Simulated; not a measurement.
# Where S_Cl puts its levels in the gap of ThCl4 (I4_1/amd)

Aim: at which Fermi levels does S_Cl in ThCl4 (I4_1/amd) change its charge? The model is a cell of 40 host atoms with 1 Cl taken out and 1 S put in.

Calculated with an electronic-structure code; place-levels on PBEsol runs: charge-transition levels and formation energies with image-charge correction and potential alignment at the atomic sites.

Report form: the programs' logs are mostly left out.

## 1. The structure

The cell holds 40 atoms: 8 Th, 31 Cl and 1 S. Cell: a = 11.295 Å, b = 11.295 Å, c = 11.947 Å, α = 58.1°, β = 58.1°, γ = 63.9°. It derives from ThCl4 (space group I4_1/amd). Nearest the centre at fractional (0.621, 0.306, 0.694): S11 at 0.00 Å, Th7 at 2.71 Å, Th4 at 2.89 Å, Cl36 at 3.13 Å, Cl24 at 3.16 Å, Cl19 at 3.46 Å, Cl30 at 3.46 Å, Cl13 at 3.61 Å.

Known beforehand: the electronic dielectric constant, (4.06, 4.06, 3.65), and the static one, (11.69, 11.69, 6.61), computed on the host (DFPT, PBEsol).

The cell's shortest repeat is 11.3 Å.

## 2. The runs of each charge state

A transition level is the Fermi level at which two charge states cost the same, so each charge needs its own total energy, at its own relaxed structure.

Each atom starts 0.08 Å or so off its site in a random direction: a symmetric start keeps its symmetry, and would miss off-centre moves and Jahn–Teller distortions. Forces are taken at one point at (¼, ¼, ¼). The cell holds 1 electron more than the neutral one, with a uniform background that keeps it neutral on the whole.

The sampling was tested on the host first: at the k-points planned (1x1x1 shifted 0.25 0.25 0.25) its energy lies -0.001 eV an atom from the dense-mesh value, under the bound of 0.02 eV set for this test; that bounds the host's error, not the defect's.

One state's input; the others differ in charge, spin, start and seed, and in occupations where the table says so.

Contents of qm1.relax/input.yaml:

```yaml
crystal:
  lattice:
    - [0.0, 8.44763865, 7.49706721]
    - [8.44763865, 0.0, 7.49706721]
    - [8.44763865, 8.44763865, 0.0]
  atoms:
    - { symbol: Th, position: [0.125, 0.625, 0.875] }
    - { symbol: Th, position: [0.375, 0.875, 0.125] }
    - { symbol: Th, position: [0.625, 0.125, 0.375] }
    - { symbol: Th, position: [0.875, 0.375, 0.625] }
    - { symbol: Th, position: [0.0, 0.0, 0.0] }
    - { symbol: Th, position: [0.25, 0.25, 0.25] }
    - { symbol: Th, position: [0.5, 0.5, 0.5] }
    - { symbol: Th, position: [0.75, 0.75, 0.75] }
[... 28 atom lines left out ...]
    - { symbol: Cl, position: [0.18118994, 0.99567919, 0.31881006] }
    - { symbol: Cl, position: [0.43118994, 0.24567919, 0.56881006] }
    - { symbol: Cl, position: [0.68118994, 0.49567919, 0.81881006] }
    - { symbol: Cl, position: [0.93118994, 0.74567919, 0.06881006] }
  supercell: [1, 1, 1]
  defects: [{ substitution: { at: 10, symbol: S } }]
total_charge: -1
basis:
  ecutwfc: 420
  xc_grid: 2
hamiltonian:
  xc: pbesol
kpoints:
  mp_grid: { grid: [1, 1, 1], shift: [0.25, 0.25, 0.25] }
scf:
  occupations: { method: fixed }
  max_iter: 60
output:
  forces: true
  charged_corrections: { epsilon: [4.06, 4.06, 3.65], static_epsilon: [11.69, 11.69, 6.61] }
relax:
  f_tol: 0.02
  max_steps: 80
  random_displacement: { amplitude: 0.08, seed: 8655 }
checkpoint:
  write: "../qm1.relax.run"
  compress: false
  write_wavefunctions: true
  write_every: 100000
```

Run with:

```
$ dft run input.yaml --threads 4 --pin off --max-ram 7536MiB --backend cpu --events-out ev --progress --plain --runs-dir out
```

The relaxed structure is kept and the sampling changed to a 2×2×2 shifted mesh.

The run of this state that the levels use, under PBEsol:

Contents of qm1.point/input.yaml:

```yaml
crystal:
  checkpoint: "../qm1.relax.run"
  host: checkpoint
total_charge: -1
basis:
  ecutwfc: 420
  xc_grid: 2
hamiltonian:
  xc: pbesol
kpoints:
  mp_grid: { grid: [2, 2, 2], shift: [0.5, 0.5, 0.5] }
scf:
  occupations: { method: fermi_dirac, width: 0.01 }
  max_iter: 60
output:
  forces: true
  eigenvalues: true
  charged_corrections:
    epsilon: [4.06, 4.06, 3.65]
    static_epsilon: [11.69, 11.69, 6.61]
    defect_position: [0.620679, 0.30619, 0.69381]
  eigenstates: { localisation: true }
  populations: true
  band_densities: [{ bands: [v1, v1] }, { bands: [c1, c1] }]
  write_density: true
  write_potential: true
  volumetric_format: npy
  elf: true
checkpoint:
  read: "../qm1.relax.run"
  write: "../qm1.point.run"
  compress: false
  write_wavefunctions: false
  write_every: 100000
```

Relaxations under PBEsol at one point at (¼, ¼, ¼); times on 4 threads of Arm Neoverse V1, shared host:

```
charge  moment (μB)  occupations    outcome  steps  largest displacement against the far atoms (Å)     time
    −1            0        fixed  converged      5                                            0.20     43 s
     0            1        fixed  converged      6                                            0.25  1.8 min
```

Single points under PBEsol at a 2×2×2 shifted mesh; times on 4 threads of Arm Neoverse V1, shared host:

```
charge  moment (μB)  occupations    outcome     time
    −1            0  fermi-dirac  converged     60 s
     0            1  fermi-dirac  converged  1.8 min
```

Distances (Å) from S11 to the nearest atoms after relaxation with PBEsol:

```
charge  moment (μB)       1.       2.       3.       4.       5.       6.
    −1            0  Th 2.59  Th 2.66  Cl 3.19  Cl 3.24  Cl 3.48  Cl 3.48
     0            1  Th 2.73  Cl 2.76  Th 2.78  Cl 3.17  Cl 3.59  Cl 3.60
```

## 3. Placing the levels, PBEsol

A charged cell interacts with its images and the background, and its potential has another zero than the host's. place-levels removes the first by a point-charge model, screened by the static dielectric constant since the ions have relaxed around the charge, and the second by comparing potentials at atoms far from the defect.

The host is a run of the defect-free crystal in the same cutoffs, grids and k-points, so that basis and sampling errors cancel in part in the differences. Its band edges come from a run of the primitive cell that searches the zone for them. Chemical potentials are energies per atom of Cl (Cl2 molecule) and S (S12 rings, Pnnm, not the stable S8 form), run with the same functional and cutoff.

Contents of levels.point.yaml:

```yaml
host:
  run: host.point.run
  levels_from: { run: edges.point.run }
states: [qm1.point.run, q0_M1.point.run]
geometry_from:
  qm1.point.run: qm1.relax.run
  q0_M1.point.run: q0_M1.relax.run
  host.point.run: host.relax.run
chemical_potentials:
  Cl:
    energy: -1060.711994
    dataset: "<sha256 of the dataset>"
  S:
    energy: -884.879081
    dataset: "<sha256 of the dataset>"
epsilon: [4.06, 4.06, 3.65]
static_epsilon: [11.69, 11.69, 6.61]
vertical:
  - { from: qm1.point.run, to: qm1.point_neutral.run }
```

Run with:

```
$ dft place-levels levels.point.yaml -- --threads 4 --pin off --max-ram 7536MiB
```

Wall time 0.19 s (4 threads of Arm Neoverse V1, shared host).

Under PBEsol the gap is 3.72 eV, (0/−1) 1.19 eV.

Levels between the charges placed, in eV above the valence top:

```
        gap (eV)  (0/−1)
PBEsol      3.72    1.19
```

Corrections by state:

```
charge  moment (μB)  image terms and alignment (eV)  band filling (eV)                                 ε used  over the lowest of its charge, as the program ranks them, band filling apart (eV)
     0          1.0                           0.000                  -                                      -                                                                              0.000
    −1          0.0                           0.204                  -  principal values (6.61, 11.69, 11.69)                                                                              0.000
```

The charged structures listed were also run neutral, and place-levels reads from each pair, by the potential or the spins, how wide the charge is by which they differ; that can be the carrier of either run.

```
charge  rms radius (Å)  spread where it is widest against the cell (Å)  wide from (Å)  reading
    −1             3.0                                            1.82           1.62     wide
```

The neutral runs of these pairs need not share the spin of the lowest neutral state, and very wide values only mean spread over the cell.

From the program's caveats on the states, each cut to its opening words:

- charge 0 (1 μB): its displacements don't fall off away from the defect: farther atoms stand 0.034 Å off the host's places
- charge 0 (1 μB): flagged: stability check not made
- charge −1: it parts from the run at its places by a charge that spreads by about 1.8 Å along one vector (1.6 Å or more is wide), by its potential at epsilon [4.06, 4.06, [...]
- charge −1: the far atoms show a dipole or second moment of the defect's charge, for which the correction takes or leaves out 0.059 eV: further moments aren't read, and [...]
- charge −1: its displacements don't fall off away from the defect: farther atoms stand 0.029 Å off the host's places

Chemical potentials of the elements' reference phases, run alike. Formation energy by charge state (elemental references; gap 3.72 eV):

```
charge  at valence top (eV)  at conduction bottom (eV)  correction included (eV)
     0                 2.77                       2.77                      0.00
    −1                 3.96                       0.24                      0.20
```

| Fermi level (eV) | lowest formation energy (eV) |
| --- | --- |
| 0.00 | 2.77 |
| 0.34 | 2.77 |
| 0.68 | 2.77 |
| 1.01 | 2.77 |
| 1.35 | 2.61 |
| 1.69 | 2.27 |
| 2.03 | 1.93 |
| 2.37 | 1.59 |
| 2.71 | 1.26 |
| 3.04 | 0.92 |
| 3.38 | 0.58 |
| 3.72 | 0.24 |

## 4. Effect of the sampling

The relaxations' own energies give the levels at their sampling, for comparison.

Contents of levels.relax_mesh.yaml:

```yaml
host:
  run: host.relax.run
  levels_from: { run: edges.relax.run }
states: [qm1.relax.run, q0_M1.relax.run]
chemical_potentials:
  Cl:
    energy: -1060.711994
    dataset: "<sha256 of the dataset>"
  S:
    energy: -884.879081
    dataset: "<sha256 of the dataset>"
```

Run with:

```
$ dft place-levels levels.relax_mesh.yaml -- --threads 4 --pin off --max-ram 7536MiB
```

It took 0.08 s on 4 threads.

Levels between neighbouring charges, in eV above the valence top:

```
                        gap (eV)  (0/−1)
one point at (¼, ¼, ¼)      3.72    1.20
  a 2×2×2 shifted mesh      3.72    1.19
```

Going from one point at (¼, ¼, ¼) to a 2×2×2 shifted mesh moves the levels that carry no band-filling term by up to 0.00 eV and formation energies against the elements by up to 0.01 eV.

## 5. place-levels, r2SCAN

r2SCAN on the same structure is run to see how far the result rests on the functional, though not on the errors that semilocal functionals share; the sampling changes too, to one point at (¼, ¼, ¼), so differences hold both changes.

Contents of qm1.r2scan/input.yaml:

```yaml
crystal:
  checkpoint: "../qm1.relax.run"
  host: checkpoint
total_charge: -1
basis:
  ecutwfc: 500
  xc_grid: 2
hamiltonian:
  xc: r2scan
kpoints:
  mp_grid: { grid: [1, 1, 1], shift: [0.25, 0.25, 0.25] }
scf:
  occupations: { method: fermi_dirac, width: 0.01 }
  max_iter: 60
output:
  forces: true
  eigenvalues: true
  charged_corrections:
    epsilon: [4.06, 4.06, 3.65]
    static_epsilon: [11.69, 11.69, 6.61]
    defect_position: [0.620679, 0.30619, 0.69381]
checkpoint:
  write: "../qm1.r2scan.run"
  compress: false
  write_wavefunctions: false
  write_every: 100000
```

Wall time 27 s (4 threads); peak memory 2.2 GiB.

Contents of levels.r2scan.yaml:

```yaml
host:
  run: host.r2scan.run
  levels_from: { run: edges.r2scan.run }
states: [qm1.r2scan.run, q0_M1.r2scan.run]
geometry_from:
  qm1.r2scan.run: qm1.relax.run
  q0_M1.r2scan.run: q0_M1.relax.run
  host.r2scan.run: host.relax.run
chemical_potentials:
  Cl:
    energy: -1083.517615
    dataset: "<sha256 of the dataset>"
  S:
    energy: -905.805179
    dataset: "<sha256 of the dataset>"
```

Run with:

```
$ dft place-levels levels.r2scan.yaml -- --threads 4 --pin off --max-ram 7536MiB
```

The job ended after 0.13 s (4 threads).

Under r2SCAN the gap is 4.28 eV, (0/−1) 1.44 eV.

## 6. What a wrong or other choice does

A choice is tested by changing it alone.

levels.try0.yaml is levels.point.yaml with these lines changed:

```diff
-epsilon: [4.06, 4.06, 3.65]
-static_epsilon: [11.69, 11.69, 6.61]
+epsilon: 5.21
+static_epsilon: 12.86
```

Run with:

```
$ dft place-levels levels.try0.yaml -- --threads 4 --pin off --max-ram 7536MiB
```

It took 0.19 s on 4 threads of Arm Neoverse V1, shared host.

The change: single dielectric constants in place of the tensors, a third over their means.

Levels in eV above the valence top; the changed ones are not the defect's:

```
           gap (eV)  (0/−1)
  changed      3.72    1.16
as set up      3.72    1.19
```

The largest shift is 0.04 eV.

## 7. Side by side

Levels between neighbouring charges, in eV above each run's own valence top:

```
                                        gap (eV)  (0/−1)  CPU time a state at this stage (restarts are quicker than cold starts)
            PBEsol, 2×2×2 shifted mesh      3.72    1.19                                                                 5.5 min
r2SCAN on PBEsol structures, (¼, ¼, ¼)      4.28    1.44                                                                 3.8 min
```

## 8. Results

| Item | Value |
| --- | --- |
| gap of the host | 3.72 eV (PBEsol) |
| level (0/minus 1) | 1.19 eV above the valence top |
| lowest of the charges placed, just above the valence top (0.02 eV) | 0 |
| lowest of the charges placed, just below the conduction bottom (0.02 eV) | −1 |
| lowest formation energy at mid-gap of the charges run, elemental references | 2.10 eV |

What this shows: Of the charges placed (−1 and 0), the lowest changes at 1.19 eV (0/−1) above the valence top, in a gap of 3.72 eV. Charges above 0 and below −1 were not placed, so these runs say nothing of levels that involve them. States placed: 0 at 1 μB; −1 at 0 μB. Other spin states or structures, where not listed, weren't placed. S is taken at its element; compounds, which aren't counted here, bound the chemical potentials and would shift these formation energies. Going from one point at (¼, ¼, ¼) to a 2×2×2 shifted mesh moves the levels that carry no band-filling term by up to 0.00 eV and formation energies against the elements by up to 0.01 eV. Keep in mind: PBEsol makes the gap too small and tends to spread out bound carriers; where a gas molecule sets a chemical potential or the host's formation energy, its binding is uncorrected; spin–orbit coupling, which can matter with heavy atoms, is left out.

[Logs are printed without paths, hosts, clocks, repeated set-up lines and the standing remarks that a program may print on its own settings, such as how far it seeks lower states.]

[Hosts, paths, dates, database ids (printed as entryN), source tags and the programs' standing remarks are cut or masked in the printed files.]

[Where a table of states has a column of steps, it counts the stored structures, which are thinned; the runs took as many ionic steps or more.]

[A defect's name tells the site on which it was built; relaxed atoms can leave that site.]

[For some hosts the program warned that the k-mesh of the response run may be too coarse for force constants and the static dielectric constant; such warnings are not shown here.]
